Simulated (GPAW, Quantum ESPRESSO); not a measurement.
# S K-edge XANES of Na2S (Fm-3m)

Do two independent programs agree on the S K edge of Na2S (Fm-3m)? The same cell and functional are run with XSpectra and with GPAW.

Method: core-hole supercells, plane-wave PAW LDA (first program; GPAW 26.7.0 follows as the second), in Quantum ESPRESSO 7.5.

The database entry behind the starting cell differs from later determinations by our own check (about 0.15 % long), so it need not match the best structure at ambient conditions.

### Step 1. Set-up

It takes space group Fm-3m (No. 225, cubic). The conventional cell has a = 6.547 Å, b = 6.547 Å, c = 6.547 Å, α = 90.00°, β = 90.00°, γ = 90.00°. Nearest to S lie 8 Na at 2.83 Å. Nearest to Na lie 4 S at 2.83 Å. Farther neighbours and most contacts between anions are not listed.

Coordinates:

```cif
data_structure
_symmetry_space_group_name_H-M 'P 1'
_symmetry_Int_Tables_number 1
_cell_length_a 4.6294
_cell_length_b 4.6294
_cell_length_c 4.6294
_cell_angle_alpha 60.000
_cell_angle_beta 60.000
_cell_angle_gamma 60.000
_cell_volume 70.16
loop_
_atom_site_label
_atom_site_type_symbol
_atom_site_fract_x
_atom_site_fract_y
_atom_site_fract_z
_atom_site_occupancy
S1 S 0.00000 0.00000 0.00000 1
Na2 Na 0.75000 0.75000 0.75000 1
Na3 Na 0.25000 0.25000 0.25000 1
```

### Step 2. The field without a hole (Quantum ESPRESSO)

The ground state comes first: it tells whether the system has a gap, which decides how the excited electron is treated.

The input, scf.in:

```
&control
   calculation='scf', prefix='x', pseudo_dir='../pp', outdir='tmp', tprnfor=.true.
/
&system
   ibrav=0, nat=3, ntyp=2, nbnd=16
   ecutwfc=62, ecutrho=360
   occupations='smearing', smearing='mv', degauss=0.015
/
&electrons
   conv_thr=3.0e-08, electron_maxstep=120
   mixing_beta=0.5
/
ATOMIC_SPECIES
S3 1.0 S.lda-nl-kjpaw.UPF
Na 1.0 Na.lda-spnl-kjpaw.UPF
CELL_PARAMETERS angstrom
  0.00000000 3.27350000 3.27350000
  3.27350000 0.00000000 3.27350000
  3.27350000 3.27350000 0.00000000
ATOMIC_POSITIONS crystal
S3   0.00000000 0.00000000 0.00000000
Na   0.75000000 0.75000000 0.75000000
Na   0.25000000 0.25000000 0.25000000
K_POINTS automatic
7 7 7 0 0 0
```

The input, S.lda-nl-kjpaw.ld1.in:

```
&input
   title='S', zed=16., rel=1, iswitch=3, dft='PZ',
   config='[Ne] 3s2 3p4 3d-1'
/
&inputp
   file_pseudopw='S.lda-nl-kjpaw.UPF', author='',
   lpaw=.true.,
   pseudotype=3,
   lloc=2,
   which_augfun='PSQ',
   rmatch_augfun_nc=.true.,
   nlcc=.true.,
   new_core_ps=.true.,
   rcore=1.5,
   tm=.true.,
   lgipaw_reconstruction=.true., use_paw_as_gipaw=.true.
/
5
3S  1  0  2.00  0.00  1.50  1.70  0.0
3S  1  0  0.00  6.00  1.50  1.70  0.0
3P  2  1  4.00  0.00  1.50  1.70  0.0
3P  2  1  0.00  3.00  1.50  1.70  0.0
3D  3  2  0.00  1.50  1.60  1.60  0.0
```

The input, Na.lda-spnl-kjpaw.ld1.in:

```
&input
   title='Na', zed=11., rel=1, iswitch=3, dft='PZ',
   config='[Ne] 3s1 3p0'
/
&inputp
   file_pseudopw='Na.lda-spnl-kjpaw.UPF', author='',
   lpaw=.true.,
   pseudotype=3,
   lloc=-1,
   rcloc=1.0,
   which_augfun='PSQ',
   rmatch_augfun_nc=.true.,
   nlcc=.true.,
   new_core_ps=.true.,
   rcore=0.7,
   tm=.true.,
   lgipaw_reconstruction=.true., use_paw_as_gipaw=.true.
/
4
2S  1  0  2.00  0.00  1.00  1.25  0.0
3S  2  0  1.00  0.00  1.00  1.25  0.0
2P  2  1  6.00  0.00  0.90  1.30  0.0
3P  2  1  0.00 -1.80  0.90  1.30  0.0
```

Started as:

```bash
$ OMP_NUM_THREADS=1 mpirun --oversubscribe --bind-to none -np 4 pw.x -nk 4 -in scf.in > scf.out
```

What it wrote:

```text
     [... banner and references ...]
using ibrav=0 with symmetry is DISCOURAGED, use correct ibrav instead

     G-vector sticks info
     --------------------

     Using Slab Decomposition

     bravais-lattice index     =            0
     lattice parameter (alat)  =       8.7484  a.u.
     unit-cell volume          =     473.4386 (a.u.)^3
     number of atoms/cell      =            3
     number of atomic types    =            2
     number of electrons       =        24.00
     number of Kohn-Sham states=           16
     kinetic-energy cutoff     =      62.0000  Ry
     charge density cutoff     =     360.0000  Ry
     scf convergence threshold =      3.0E-08
     mixing beta               =       0.5000
     number of iterations used =            8  plain     mixing
     Exchange-correlation= SLA  PZ   NOGX NOGC
                           (   1   1   0   0   0   0   0)

     celldm(1)=   8.748351  celldm(2)=   0.000000  celldm(3)=   0.000000
     celldm(4)=   0.000000  celldm(5)=   0.000000  celldm(6)=   0.000000

     crystal axes: (cart. coord. in units of alat)
               a(1) = (   0.000000   0.707107   0.707107 )
               a(2) = (   0.707107   0.000000   0.707107 )
               a(3) = (   0.707107   0.707107   0.000000 )

     reciprocal axes: (cart. coord. in units 2 pi/alat)
               b(1) = ( -0.707107  0.707107  0.707107 )
               b(2) = (  0.707107 -0.707107  0.707107 )
               b(3) = (  0.707107  0.707107 -0.707107 )

     ../pp/S.lda-nl-kjpaw.UPF
     Pseudo is Projector augmented-wave + core cor, Zval =  6.0
     Shape of augmentation charge: PSQ
     Using radial grid of 1151 points,  4 beta functions with:
                l(1) =   0
                l(2) =   0
                l(3) =   1
                l(4) =   1
     Q(r) pseudized with 0 coefficients

     PseudoPot. #2 for Na:     Pseudo is Projector augmented-wave + core cor, Zval =  9.0

     atomic species   valence    mass     pseudopotential
     S3                6.00     1.00000     S ( 1.00)
     Na                9.00     1.00000     Na( 1.00)

     48 Sym. Ops., with inversion, found

   Cartesian axes

     site n.     atom                  positions (alat units)
         1        S3     tau(   1) = (   0.0000000   0.0000000   0.0000000  )
         2        Na     tau(   2) = (   1.0606602   1.0606602   1.0606602  )
         3        Na     tau(   3) = (   0.3535534   0.3535534   0.3535534  )

     number of k points=    20  Marzari-Vanderbilt smearing, width (Ry)=  0.0150
                       cart. coord. in units 2pi/alat
        k(    1) = (   0.0000000   0.0000000   0.0000000), wk =   0.0058309
        k(    2) = (   0.1010153   0.1010153  -0.1010153), wk =   0.0466472
        k(    3) = (   0.2020305   0.2020305  -0.2020305), wk =   0.0466472
        k(    4) = (   0.3030458   0.3030458  -0.3030458), wk =   0.0466472
        k(    5) = (   0.2020305  -0.0000000   0.0000000), wk =   0.0349854
[...]
k(   18) = (  -0.2020305  -0.4040610   0.6060915), wk =   0.2798834
        k(   19) = (  -0.1010153  -0.5050763   0.7071068), wk =   0.1399417
        k(   20) = (   0.0000000  -0.4040610   0.6060915), wk =   0.1399417

     Dense  grid:    54601 G-vectors     FFT dimensions: (  54,  54,  54)

     Smooth grid:    30923 G-vectors     FFT dimensions: (  45,  45,  45)

     Initial potential from superposition of free atoms

     starting charge      23.9889, renormalised to      24.0000
     Starting wfcs are   14 randomized atomic wfcs +    2 random wfcs
     Checking if some PAW data can be deallocated...

     per-process dynamical memory:    40.7 Mb

     Self-consistent Calculation

     iteration #  1     ecut=    62.00 Ry     beta= 0.50
     Davidson diagonalization with overlap
     ethr =  1.00E-02,  avg # of iterations =  4.8

     Threshold (ethr) on eigenvalues was too large:
[...]
Davidson diagonalization with overlap
     ethr =  8.80E-05,  avg # of iterations =  2.6

     total energy              =    -279.56441010 Ry
     estimated scf accuracy    <       0.00219268 Ry

     iteration #  4     ecut=    62.00 Ry     beta= 0.50
     Davidson diagonalization with overlap
     ethr =  9.14E-06,  avg # of iterations =  3.2

     total energy              =    -279.56449474 Ry
     estimated scf accuracy    <       0.00003926 Ry

     iteration #  5     ecut=    62.00 Ry     beta= 0.50
     Davidson diagonalization with overlap
     ethr =  1.64E-07,  avg # of iterations =  2.9

     total energy              =    -279.56450558 Ry
     estimated scf accuracy    <       0.00000298 Ry

     iteration #  6     ecut=    62.00 Ry     beta= 0.50
     Davidson diagonalization with overlap
     ethr =  1.24E-08,  avg # of iterations =  2.5

     total energy              =    -279.56450629 Ry
     estimated scf accuracy    <       0.00000013 Ry

     iteration #  7     ecut=    62.00 Ry     beta= 0.50
     Davidson diagonalization with overlap
     ethr =  5.33E-10,  avg # of iterations =  3.1

     End of self-consistent calculation

          k = 0.0000 0.0000 0.0000 (  3839 PWs)   bands (ev):

   -48.1085 -48.0956 -20.6328 -20.6328 -20.6328 -20.5774 -20.5774 -20.5774
    -8.5298   1.5746   1.5746   1.5746   3.8094   9.0777   9.0777   9.0777

          k = 0.1010 0.1010-0.1010 (  3870 PWs)   bands (ev):

   -48.1078 -48.0964 -20.6313 -20.6304 -20.6304 -20.5816 -20.5803 -20.5803
    -8.4847   1.0820   1.5472   1.5472   4.4301   8.7919   9.1848   9.1848

          k = 0.2020 0.2020-0.2020 (  3897 PWs)   bands (ev):

   -48.1061 -48.0981 -20.6263 -20.6231 -20.6231 -20.5923 -20.5885 -20.5885
[...]
k = 0.3030 0.3030-0.3030 (  3867 PWs)   bands (ev):

[...]
k = 0.2020-0.0000 0.0000 (  3887 PWs)   bands (ev):

[...]
k = 0.3030 0.1010-0.1010 (  3910 PWs)   bands (ev):

[...]
k = 0.4041 0.2020-0.2020 (  3904 PWs)   bands (ev):

[...]
k =-0.2020-0.4041 0.4041 (  3909 PWs)   bands (ev):

[...]
k =-0.1010-0.3030 0.3030 (  3893 PWs)   bands (ev):

[...]
k =-0.0000-0.2020 0.2020 (  3889 PWs)   bands (ev):

[...]
k = 0.4041-0.0000 0.0000 (  3920 PWs)   bands (ev):

[...]
k = 0.5051 0.1010-0.1010 (  3907 PWs)   bands (ev):

[...]
k =-0.1010-0.5051 0.5051 (  3915 PWs)   bands (ev):

[...]
k = 0.0000-0.4041 0.4041 (  3919 PWs)   bands (ev):

[...]
k = 0.6061-0.0000 0.0000 (  3920 PWs)   bands (ev):

[...]
k =-0.0000-0.6061 0.6061 (  3923 PWs)   bands (ev):

[...]
k = 0.4041 0.2020 0.0000 (  3890 PWs)   bands (ev):

[...]
k =-0.2020-0.4041 0.6061 (  3894 PWs)   bands (ev):

[...]
k =-0.1010-0.5051 0.7071 (  3919 PWs)   bands (ev):

[...]
-8.2149   0.2127   0.8866   1.0695   5.8235   7.8572   8.7288   9.8432

          k = 0.0000-0.4041 0.6061 (  3905 PWs)   bands (ev):

   -48.1023 -48.1018 -20.6541 -20.6460 -20.6162 -20.5987 -20.5711 -20.5663
    -8.2073   0.4403   0.5202   1.0926   6.2238   7.9482   8.8250   9.1318

     the Fermi energy is     2.5796 ev

!    total energy              =    -279.56450634 Ry
     total all-electron energy =     -1443.063719 Ry
     estimated scf accuracy    <          7.2E-09 Ry
     smearing contrib. (-TS)   =       0.00000000 Ry
     internal energy E=F+TS    =    -279.56450634 Ry

     The total energy is F=E-TS. E is the sum of the following terms:
     one-electron contribution =    -162.20656665 Ry
     hartree contribution      =      89.76372251 Ry
     xc contribution           =     -33.80382292 Ry
     ewald contribution        =    -101.64515301 Ry
     one-center paw contrib.   =     -71.67268628 Ry

     convergence has been achieved in   7 iterations

     Forces acting on atoms (cartesian axes, Ry/au):

     atom    1 type  1   force =    -0.00000000   -0.00000000   -0.00000000
     atom    2 type  2   force =     0.00000000    0.00000000   -0.00000000
     atom    3 type  2   force =    -0.00000000   -0.00000000    0.00000000

     Total force =     0.000000     Total SCF correction =     0.000000

     XML data file, charge density, pseudopotentials, collected wavefunctions

=------------------------------------------------------------------------------=
   JOB DONE.
=------------------------------------------------------------------------------=
```

Wall time 5.8 s (4 MPI ranks of Arm Neoverse V1, shared host); peak memory 0.09 GiB; 23 s of CPU time.

Absorbing atoms carry a label of their own (element plus a letter or digit), as the spectrum program needs them as separate species.

The mesh shows a gap of 2.23 eV, so the hole is first treated in a charged cell, without the excited electron.

### Step 3. Spectrum without a core hole, S atom 1 (Quantum ESPRESSO)

This cheap baseline ignores the attraction of the hole: it shows the absorber's empty states as they are in the ground state.

The absorber has 8 Na at 2.83 Å (cubic, site symmetry m-3m).

The input, xspectra.in:

```
&input_xspectra
   calculation='xanes_dipole', edge='K'
   prefix='x', outdir='tmp', xiabs=1, xe0=2.692
   xonly_plot=.false., x_save_file='xanes.sav'
   xniter=3000, xcheck_conv=20, xerror=0.005
   xcoordcrys=.false., xepsilon(1)=1, xepsilon(2)=0, xepsilon(3)=0
/
&plot
   xnepoint=413, xemin=-10, xemax=45, terminator=.true., cut_occ_states=.true.
   xgamma=0.4
/
&pseudos
   filecore='../S.wfc'
/
&cut_occ
   cut_desmooth=0.1, cut_stepl=0.05, cut_stepu=0.05, cut_ierror=1e-5
/
6 6 6 0 0 0
```

Started as:

```bash
$ OMP_NUM_THREADS=1 mpirun --oversubscribe --bind-to none -np 4 xspectra.x -nk 4 -in xspectra.in > xspectra.out
```

What it wrote:

```text
     [... banner and references ...]
Reading input_file

     calculation: xanes_dipole

     xepsilon  [cartesian coordinates]:   1.000000   0.000000   0.000000

     xonly_plot: FALSE
        => complete calculation: Lanczos + spectrum plot

     filecore (core-wavefunction file): ../S.wfc

     main plot parameters:
        cut_occ_states: TRUE
        gamma_mode:  constant
        -> using xgamma [eV]:  0.40
        xemin [eV]: -10.00
        xemax [eV]:  45.00
        xnepoint:  413
        xe0 [eV]:   2.692000 (energy zero read in input file)

[...]
Results of STEP 1 successfully written in x_save_file
     x_save_file name:
     ->  xanes.sav
     x_save_file version:  2

     ... End STEP 1 ...

     ... Begin STEP 2 ...

     The spectrum is calculated using the following parameters:
        xe0 [eV]:    2.6920
        the occupied states are elimintate from the spectrum
        xemin [eV]: -10.00
        xemax [eV]:  45.00
        xnepoint:  413
        constant broadening parameter [eV]:    0.400
        Core level energy [eV]:  -2472.
         (from electron binding energy of neutral atoms in X-ray data booklet)

     Cross-section successfully written in xanes.dat

     ... End STEP 2 ...

                                END JOB XSpectra
```

Run time: 62 s. Hardware: 4 MPI ranks; peak memory 0.08 GiB.

The S K spectrum, S atom 1, no core hole (energy from the lowest empty level; intensity scaled to a mean of 1 over the first 20 eV; the points at xe0, where the cut of filled states can leave a spike, are interpolated):

```csv
E (eV),intensity
-2.0,0.04
-1.4,0.05
-0.8,0.06
-0.2,0.08
0.4,0.14
1.0,0.27
1.6,0.54
2.2,0.77
2.8,0.84
3.4,0.86
4.0,1.18
4.6,1.48
5.2,1.79
5.8,1.18
6.4,1.00
7.0,0.87
7.6,0.69
8.2,0.63
8.8,0.66
9.4,0.91
10.0,0.85
10.6,1.02
11.2,1.55
11.8,2.03
12.4,1.13
13.0,0.65
13.6,0.71
14.2,1.31
14.8,1.56
15.4,1.21
16.0,1.07
16.6,0.85
17.2,0.98
17.8,1.05
18.4,1.26
19.0,0.98
19.6,1.15
20.2,0.88
20.8,0.86
21.4,0.90
22.0,0.90
22.6,0.68
23.2,0.67
23.8,0.44
24.4,0.38
25.0,0.36
25.6,0.37
26.2,0.36
26.8,0.67
27.4,0.59
28.0,0.63
28.6,0.86
29.2,0.91
29.8,1.01
30.4,1.12
31.0,0.90
31.6,0.73
```

Main maxima below 24 eV (height): 2.6 eV (0.92), 5.0 eV (1.89), 9.6 eV (0.97), 11.7 eV (2.04), 14.8 eV (1.56), 18.3 eV (1.31) and 19.7 eV (1.17). A K edge sees empty p states on the absorber.

### Step 4. Another broadening

The final state's lifetime shortens with energy, so measured features broaden above the edge; the saved Lanczos coefficients are redrawn with a width that grows.

The input, xspectra_plot.in:

```
&input_xspectra
   calculation='xanes_dipole', edge='K'
   prefix='x', outdir='tmp', xiabs=1, xe0=2.692
   xonly_plot=.true., x_save_file='xanes.sav'
   xniter=3000, xcheck_conv=20, xerror=0.005
   xcoordcrys=.false., xepsilon(1)=1, xepsilon(2)=0, xepsilon(3)=0
/
&plot
   xnepoint=413, xemin=-10, xemax=45, terminator=.true., cut_occ_states=.true.
   gamma_mode='variable', gamma_energy(1)=4, gamma_energy(2)=25, gamma_value(1)=0.3, gamma_value(2)=2.5
/
&pseudos
   filecore='../S.wfc'
/
&cut_occ
   cut_desmooth=0.1, cut_stepl=0.05, cut_stepu=0.05, cut_ierror=1e-5
/
6 6 6 0 0 0
```

Started as:

```bash
$ OMP_NUM_THREADS=1 xspectra.x -in xspectra_plot.in > xspectra_plot.out
```

What it wrote:

```text
     [... banner and references ...]
Reading input_file
     -------------------------------------------------------------------------

     calculation: xanes_dipole

     xonly_plot: TRUE
        => only the spectrum plot

     main plot parameters:
        cut_occ_states: TRUE
        gamma_mode:  variable
        -> first, constant up to point ( 4.00, 0.30) [eV]
        -> then, linear up to point (25.00, 2.50) [eV]
        -> finally, constant up to xemax
        xemin [eV]: -10.00
        xemax [eV]:  45.00
        xnepoint:  413
[...]
xemin [eV]: -10.00
        xemax [eV]:  45.00
        xnepoint:  413
        energy-dependent broadening parameter:
         -> first, constant up to point ( 4.00, 0.30) [eV]
         -> then, linear up to point (25.00, 2.50) [eV]
         -> finally, constant up to xemax
        Core level energy [eV]:  -2472.
         (from electron binding energy of neutral atoms in X-ray data booklet)

     Cross-section successfully written in xanes.dat

     -------------------------------------------------------------------------
                                END JOB XSpectra
     -------------------------------------------------------------------------
[key lines of the parts left out:]
Fermi level [eV]:   1.5746
```

It took 3.2 s on 1 MPI rank; peak memory 0.05 GiB.

With a Lorentzian half width 0.3 eV up to 4 eV, rising linearly to 2.5 eV at 25 eV (counted from xe0, 1.1 eV below the zero used here), the maxima are 2.0 eV (0.82), 2.6 eV (1.07), 5.0 eV (1.77), 11.6 eV (1.34) and 14.8 eV (1.15).

### Step 5. Reference energy of the supercell (Quantum ESPRESSO)

The photon energy needs a difference of total energies, so the cell and mesh of the coming hole run are first run without a hole.

The input, scf.in:

```
&control
   calculation='scf', prefix='x', pseudo_dir='../pp', outdir='tmp', tprnfor=.true.
/
&system
   ibrav=0, nat=12, ntyp=2, nbnd=52
   ecutwfc=62, ecutrho=360
   occupations='fixed'
/
&electrons
   conv_thr=1.2e-07, electron_maxstep=120
   mixing_beta=0.5
/
ATOMIC_SPECIES
S 1.0 S.lda-nl-kjpaw.UPF
Na 1.0 Na.lda-spnl-kjpaw.UPF
CELL_PARAMETERS angstrom
  0.00000000 0.00000000 6.54700000
  6.54700000 0.00000000 0.00000000
  0.00000000 6.54700000 0.00000000
ATOMIC_POSITIONS crystal
S    0.00000000 0.00000000 0.00000000
S    0.00000000 0.50000000 0.50000000
S    0.50000000 0.50000000 0.00000000
S    0.50000000 0.00000000 0.50000000
Na   0.75000000 0.75000000 0.75000000
Na   0.75000000 0.25000000 0.25000000
Na   0.25000000 0.25000000 0.75000000
Na   0.25000000 0.75000000 0.25000000
Na   0.25000000 0.25000000 0.25000000
Na   0.25000000 0.75000000 0.75000000
Na   0.75000000 0.75000000 0.25000000
Na   0.75000000 0.25000000 0.75000000
K_POINTS automatic
3 3 3 0 0 0
```

Started as:

```bash
$ OMP_NUM_THREADS=1 mpirun --oversubscribe --bind-to none -np 4 pw.x -nk 4 -in scf.in > scf.out
```

What it wrote:

```text
     [... banner and references ...]
[banner, memory and clock lines left out]
Found identity + (  0.0000 -0.5000 -0.5000) symmetry
     This is a supercell, fractional translations are disabled
     using ibrav=0 with symmetry is DISCOURAGED, use correct ibrav instead

     G-vector sticks info

     bravais-lattice index     =            0
     lattice parameter (alat)  =      12.3720  a.u.
     unit-cell volume          =    1893.7543 (a.u.)^3
     number of atoms/cell      =           12
[...]
atom    2 type  1   force =     0.00000000    0.00000000    0.00000000
     atom    3 type  1   force =     0.00000000    0.00000000    0.00000000
[...]
atom   11 type  2   force =    -0.00000200    0.00000200   -0.00000200
     atom   12 type  2   force =     0.00000200   -0.00000200   -0.00000200

     Total force =     0.000010     Total SCF correction =     0.000025
     SCF correction compared to forces is large: reduce conv_thr to get better values

     XML data file, charge density, pseudopotentials, collected wavefunctions
[key lines of the parts left out:]
!    total energy              =   -1118.25791021 Ry
convergence has been achieved in   8 iterations
```

The job ended after 15 s (4 MPI ranks; peak memory 0.25 GiB).

Reference energy: -78535.527 eV with the cores included.

(Part 1 of 4 ends here.)

[Banner, clock and machine lines of the logs are left out without a mark of their own.]

[Logs are printed without paths, hosts, clocks, repeated set-up lines and the standing remarks that a program may print on its own settings, such as how far it seeks lower states.]

[Hosts, paths, dates, database ids (printed as entryN), source tags and the programs' standing remarks are cut or masked in the printed files.]

[Lists of maxima count a maximum above −3 eV only where it reaches 4 % of the highest in the window and stands out from its surroundings by 2 % of it (1.5 % where it reaches 55 %); shoulders and weaker maxima are passed over, and of the rest the first, up to two pre-edge ones and the few strongest are named.]
